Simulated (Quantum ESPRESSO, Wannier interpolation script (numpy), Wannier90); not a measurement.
# VAu4: cost and accuracy of the Hall conductivities, part 3 of 3

Cheaper and tighter settings are run for VAu4. Which results move, and what do they cost?

Quantum ESPRESSO and Wannier90; PBE, plane waves, spinors with spin–orbit coupling; Wannier interpolation.

So far. Step 10 (The state with spin–orbit coupling, Quantum ESPRESSO): Against the run before, the free energy moves by -6.1 meV an atom.

## Step 12: Interpolation on dense meshes

Level of this step: Wannier interpolation of PBE plane-wave DFT on spinors with spin-orbit coupling, PseudoDojo norm-conserving fully relativistic potentials; rigid bands, intrinsic parts; majority spin along the axis (Wannier interpolation script (numpy)).

The same sums are made on Wannier90's model.

File berry.in:

```
seed = w
model = wannier90
reduce_mesh = true
fermi_energy = 19.49463
temperature = 300
threads = 4
electrons = 49
moments = 0.000 0.000 1.921  0.000 0.000 -0.010  0.000 0.000 -0.010  0.000 0.000 -0.010  0.000 0.000 -0.010
meshes = 15 15 15  30 30 30  40 40 40
outer_window = 9.69 58.9
frozen_window = 9.69 23.49
l_leaves_out = 2 5 8 11 14  # p shells of the metals
broadening = 0.05
plane = -0.5 -0.0 -0.5  1 0 0  0 0 1
plane_points = 61
node_window = 0.2
node_mesh = 10
```

On the command line:

```sh
$ python berry.py berry.in
```

The program printed:

```text
Wannier interpolation of Berry-phase quantities

 bands 182, functions 90, k-points 125 (5 5 5), neighbours 12
 states in the outer window: 174 to 181; frozen: 58 to 63
 subspace: Omega_I = 70.1781 A^2 [...]; least singular value of the projections 1.75e-01; [...]; share on the trial orbitals 0.9958
 total spread 121.9072 A^2
   n      centre (A)                     spread (A^2)
   1    0.0000    0.0000    0.0000     2.0233
   2    0.0000    0.0000    0.0000     2.1139
   3    0.0000    0.0000    0.0000     2.1335
   4    0.0000    0.0000    0.0000     2.2482
   5    0.0000    0.0000    0.0000     2.1062
   6    0.0000    0.0000    0.0000     2.2309
[...]
sums are averaged over 8 operations of the point group (0 with time reversal)
 Fermi level of the model for 49 electrons at 300 K: 19.5017 eV (+7 meV from the typed one)
 model ready after 37 s

 anomalous Hall conductivity at the Fermi level (S/cm)
   mesh            T = 0: yz          zx          xy    |  T: yz          zx          xy       seconds   points summed
   15   15   15          0.0         0.0     -1167.7  |         0.0         0.0     -1187.8      20.4      3375
   30   30   30          0.0         0.0     -1215.4  |         0.0         0.0     -1154.8      26.1      4500
   40   40   40          0.0         0.0     -1141.3  |         0.0         0.0     -1206.4      53.3      9750
 mesh 15 15 15: spin Hall z:xy x:yz y:zx     469.4     564.0     721.7; orbital    1212.7     862.0    1072.1; Nernst   0.000   0.000   1.922
 mesh 30 30 30: spin Hall z:xy x:yz y:zx     458.6     642.3     748.6; orbital    1223.0     858.9    1072.2; Nernst   0.000   0.000   1.541
 mesh 40 40 40: spin Hall z:xy x:yz y:zx     471.2     657.7     715.0; orbital    1223.3     859.7    1070.1; Nernst   0.000   0.000   1.047
 largest part removed by the averaging on the shifted mesh 15 15 15 (noise of model and mesh): ahc 28, shc 66, ohc 90

 at the Fermi level, T = 300 K: states below 49.000, density of states 4.056 /eV a cell
 anomalous Nernst conductivity yz zx xy (A/(m K)):     0.000     0.000     1.047
 plasma energies xx yy zz (eV):    2.945    2.945    3.179
 spin moment of the model (muB):    0.000    0.000    1.994
 orbital moment about the atoms (muB):   0.0000   0.0000   0.0751
 spin Hall conductivity ((hbar/e) S/cm); rows current, columns field
   x         0.0        0.0      329.3
             0.0        0.0      657.7
          -107.0     -715.0        0.0
   y         0.0        0.0     -657.7
             0.0        0.0      329.3
           715.0     -107.0        0.0
   z       -56.1      471.2        0.0
          -471.2      -56.1        0.0
             0.0        0.0      -54.5
 orbital (atom-centred) Hall conductivity ((hbar/e) S/cm); rows current, columns field
   x         0.0        0.0      -12.4
             0.0        0.0      859.7
           -85.4    -1070.1        0.0
   y         0.0        0.0     -859.7
             0.0        0.0      -12.4
          1070.1      -85.4        0.0
   z      -157.0     1223.3        0.0
         -1223.3     -157.0        0.0
             0.0        0.0     -128.5
[...]
curvature map on 61 x 61 points: largest |Omega| x y z (A^2)      289.9      726.0      114.4

 touching points of neighbouring bands within 0.2 eV: 40 found (31 s; the search isn't exhaustive)
    k (fractional)              lower band  E-EF (eV)  Chern number
   0.3896  -0.3896   0.4550       49      -0.043 line or unresolved
  -0.3723   0.4888   0.0314       49       0.175       -1
   0.4516  -0.4516  -0.3906       49      -0.044 line or unresolved
   0.0652   0.0652   0.4348       49       0.188 line or unresolved
   0.1064  -0.1064  -0.4751       48       0.027 line or unresolved
  -0.3849   0.3849   0.4322       49      -0.045 line or unresolved
  -0.1906   0.0765  -0.0478       47      -0.145 line or unresolved
   0.4348   0.4348   0.0652       49       0.188 line or unresolved
   0.2250   0.2250   0.2750       50       0.172       +1
   0.2750   0.2750   0.2250       50       0.172       -1
  -0.3828   0.3828  -0.0756       48      -0.035 line or unresolved
  -0.0606  -0.0606  -0.4394       49       0.197 line or unresolved
   0.3580   0.4447  -0.3456       51       0.109 line or unresolved
  -0.2273   0.2273   0.2387       48      -0.092 line or unresolved
   0.0314  -0.1478   0.4888       49       0.175       +1
  -0.2750  -0.2750  -0.2250       50       0.172       +1
  -0.4348  -0.4348  -0.0652       49       0.188 line or unresolved
  -0.3826  -0.2546  -0.1085       50       0.148       -1
  -0.4410   0.2446   0.3354       48      -0.147 line or unresolved
  -0.0314   0.1478  -0.4888       49       0.175       -1
   0.0765  -0.1906   0.1619       47      -0.145 line or unresolved
  -0.1085  -0.2543  -0.2546       50       0.148       +1
  -0.0928   0.0928   0.4164       48      -0.028 line or unresolved
   0.4434  -0.2404   0.3551       50       0.099       +1
  -0.3463  -0.3463  -0.1537       50       0.159 line or unresolved
   0.2543   0.1085   0.3826       50       0.148       -1
   0.3826   0.2546   0.1085       50       0.148       +1
  -0.0347   0.0347   0.3371       48       0.009 line or unresolved
  -0.4447  -0.3580   0.4570       51       0.109 line or unresolved
  -0.4570  -0.3456   0.3580       51       0.109 line or unresolved
   0.3723  -0.4888  -0.0314       49       0.175       +1
   0.2459  -0.2459  -0.2458       48      -0.118 line or unresolved
  -0.3305   0.3305  -0.0139       48       0.035 line or unresolved
   0.1906  -0.0765   0.0478       47      -0.145 line or unresolved
   0.2613  -0.2613  -0.2604       48      -0.139 line or unresolved
  -0.2629   0.2629  -0.2628       48      -0.141 line or unresolved
  -0.1063  -0.2101  -0.4896       50       0.161       -1
   0.4896   0.1939   0.2101       50       0.161       -1
   0.3456   0.4570  -0.4447       51       0.109 line or unresolved
  -0.1939  -0.4896  -0.1063       50       0.161       +1

 done after 204 s
```

Run time: 3.4 min. Hardware: 4 threads of Intel Xeon 6975P-C (Granite Rapids), shared host; peak memory 3.6 GiB.

The model follows the run's bands within 1.5 eV of the Fermi energy to 3.9 meV r.m.s. and 22 meV at worst, inside the 50 and 400 meV that were set as limits.

On the meshes from coarse to fine the Hall conductivity along the spin axis at 300 K reads -1188, -1155 and -1206 S/cm. The last step changes it by about 4 %.

On the meshes from coarse to fine the spin Hall component z:xy at 300 K reads 469, 459 and 471 (hbar/e) S/cm. The last step changes it by about 3 %, so at the Fermi energy the sum has settled for this model.

## Step 13: Side by side

| run | Hall conductivity along the spin axis (S/cm) | spin Hall conductivity ((hbar/e) S/cm) | miss along the path near the Fermi energy, r.m.s. (eV) |
| --- | --- | --- | --- |
| 857.2 eV, SCF 5×5×5, Wannier 3×3×3 | -1096 | 456 | 0.0271 |
| 966 eV, SCF 6×6×6, Wannier 4×4×4 | -1171 | 453 | 0.0058 |
| 1142.9 eV, SCF 8×8×8, Wannier 5×5×5 | -1206 | 471 | 0.0039 |

The runs together. Anomalous Hall conductivity against shift of the Fermi energy, zero at the neutral filling:

| shift of the Fermi energy (eV) | 857.2 eV, SCF 5×5×5, Wannier 3×3×3 (S/cm) | 966 eV, SCF 6×6×6, Wannier 4×4×4 (S/cm) | 1142.9 eV, SCF 8×8×8, Wannier 5×5×5 (S/cm) |
| --- | --- | --- | --- |
| -1.50 | 560 | 543 | 533 |
| -1.40 | 317 | 347 | 339 |
| -1.35 | 206 | 219 | 218 |
| -1.25 | 132 | 133 | 137 |
| -1.20 | 132 | 144 | 152 |
| -1.10 | 133 | 140 | 143 |
| -1.00 | 56.8 | 92.1 | 97 |
| -0.95 | 57.2 | 116 | 125 |
| -0.85 | 51 | 98 | 94.9 |
| -0.75 | -19.2 | 18.9 | -2.3 |
| -0.70 | -59.7 | -42.9 | -67.1 |
| -0.60 | -203 | -298 | -284 |
| -0.55 | -290 | -350 | -363 |
| -0.45 | -292 | -325 | -321 |
| -0.35 | -474 | -503 | -478 |
| -0.30 | -811 | -815 | -786 |
| -0.20 | -894 | -961 | -981 |
| -0.10 | -849 | -940 | -920 |
| -0.05 | -977 | -1068 | -1083 |
| 0.00 | -1096 | -1171 | -1206 |
| 0.05 | -1215 | -1217 | -1253 |
| 0.10 | -1274 | -1223 | -1262 |
| 0.20 | -1047 | -970 | -945 |
| 0.30 | -690 | -507 | -475 |
| 0.35 | -461 | -323 | -352 |
| 0.45 | -414 | -376 | -421 |
| 0.55 | -363 | -378 | -362 |
| 0.60 | -312 | -326 | -300 |
| 0.70 | -261 | -245 | -242 |
| 0.75 | -175 | -155 | -156 |
| 0.85 | -164 | -70.2 | -61.4 |
| 0.95 | 144 | 320 | 322 |
| 1.00 | 220 | 346 | 372 |
| 1.10 | -35.9 | 116 | 161 |
| 1.20 | -195 | -154 | -120 |
| 1.25 | -237 | -132 | -190 |
| 1.35 | 593 | 616 | 641 |
| 1.40 | 1131 | 956 | 1033 |
| 1.50 | 1008 | 755 | 750 |

## Step 14: Summary of results

```
Hall conductivity along the spin axis, 857.2 eV, SCF 5×5×5, Wannier 3×3×3  : -1096 S/cm
Hall conductivity along the spin axis, 966 eV, SCF 6×6×6, Wannier 4×4×4    : -1171 S/cm
Hall conductivity along the spin axis, 1142.9 eV, SCF 8×8×8, Wannier 5×5×5 : -1206 S/cm
```

**Reading.** From the first to the last of the runs compared the Hall conductivity along the spin axis goes from -1096 to -1206 S/cm; the last two runs differ by about 35, less than the last mesh step of their own sums (52), so at the Fermi energy no effect of these settings is shown. The spin Hall value goes 456 → 453 → 471. The net moment goes 1.98 → 1.97 → 1.99 μB, and the miss along the path 27 → 5.8 → 3.9 meV. Only the intrinsic part is computed; wherever there are carriers, scattering adds side-jump and skew parts of either sign. The typed magnetic state was kept; it was not shown to be the lowest, and a real sample may order otherwise. The cell comes from a database of computed structures and need not be a phase that has been made.

[Logs and program files are shortened in this print: banners, set-up blocks, solver, clock and traceback lines can be left out without a mark of their own.]

[Logs are printed without paths, hosts, clocks, repeated set-up lines and the standing remarks that a program may print on its own settings, such as how far it seeks lower states.]

[Hosts, paths, dates, database ids (printed as entryN), source tags and the programs' standing remarks are cut or masked in the printed files.]

[Where a cell is said to come from a database of computed structures, the database is the Materials Project.]

[Lattice constants of own cells that a recipe calls measured were typed without a cited source.]

[This study's Quantum ESPRESSO runs used version 7.5.]
